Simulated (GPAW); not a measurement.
# The F K excitation threshold of KAgF3 (Cmmm) under uniform strain

For each volume the threshold was computed as E(hole, excited electron kept) − E(ground) (GPAW, PBE, 10-atom cell, total energies on 4×4×4 k points, hole spin-paired). The values are raw, 10 eV above the value with the free atom's term for the hole's spin taken off; only their change is used. The threshold is the spectrum's zero, where absorption may be weak, not the visible edge.

| volume | ln(V/V₀) | threshold (eV) |
| --- | --- | --- |
| V × 0.91 | -0.09431 | 692.507 |
| V × 1 | +0.00000 | ? |
| V × 1.03 | +0.02956 | 691.567 |
| V × 1.09 | +0.08618 | 691.176 |

Q: Fit a straight line in ln(V/V₀), give its slope, and predict the threshold at V × 1.

The means of the given rows are x̄ = +0.00714 and Ē = 691.750 eV. Σ(x − x̄)(E − Ē) = -0.1263 and Σ(x − x̄)² = 0.01704, so the slope is -7.41 eV, and the line passes the given rows within 0.017 eV. At x = +0.00000 it gives 691.750 + (-7.41) × (-0.00714) = 691.803 eV. The run gives 691.782 eV, a miss of +0.021 eV over a total move of -1.331 eV. The slope is the clamped-ion volume deformation potential of the Fermi level against the F 1s level, with the hole's relaxation included: the threshold falls by 0.074 eV for 1 % of expansion. The excited electron's band filling changes with volume too and isn't taken out.

Wall times in the study that this comes from, which may hold more runs than are used here (GPAW, PBE, KAgF3, cutoff 500 eV), all on 4 MPI ranks of Arm Neoverse V1, shared host:

| run | atoms | k-mesh | spectrum's k-mesh | empty bands | core hole | wall time |
| --- | --- | --- | --- | --- | --- | --- |
| SCF | 5 | 6×6×6 | – | – | – | 20 s |
| core-level spectrum | 10 | 4×4×4 | 5×5×5 | 99 | XCH | 98 s |
| core-level spectrum | 10 | 4×4×4 | 5×5×5 | 90 | XCH | 85 s |
| core-level spectrum | 10 | 4×4×4 | 5×5×5 | 102 | XCH | 1.7 min |
| core-level spectrum | 10 | 4×4×4 | 5×5×5 | 107 | XCH | 2.6 min |

[Hosts, paths, dates, database ids (printed as entryN), source tags and the programs' standing remarks are cut or masked in the printed files.]

[Lists of maxima count a maximum above −3 eV only where it reaches 4 % of the highest in the window and stands out from its surroundings by 2 % of it (1.5 % where it reaches 55 %); shoulders and weaker maxima are passed over, and of the rest the first, up to two pre-edge ones and the few strongest are named.]
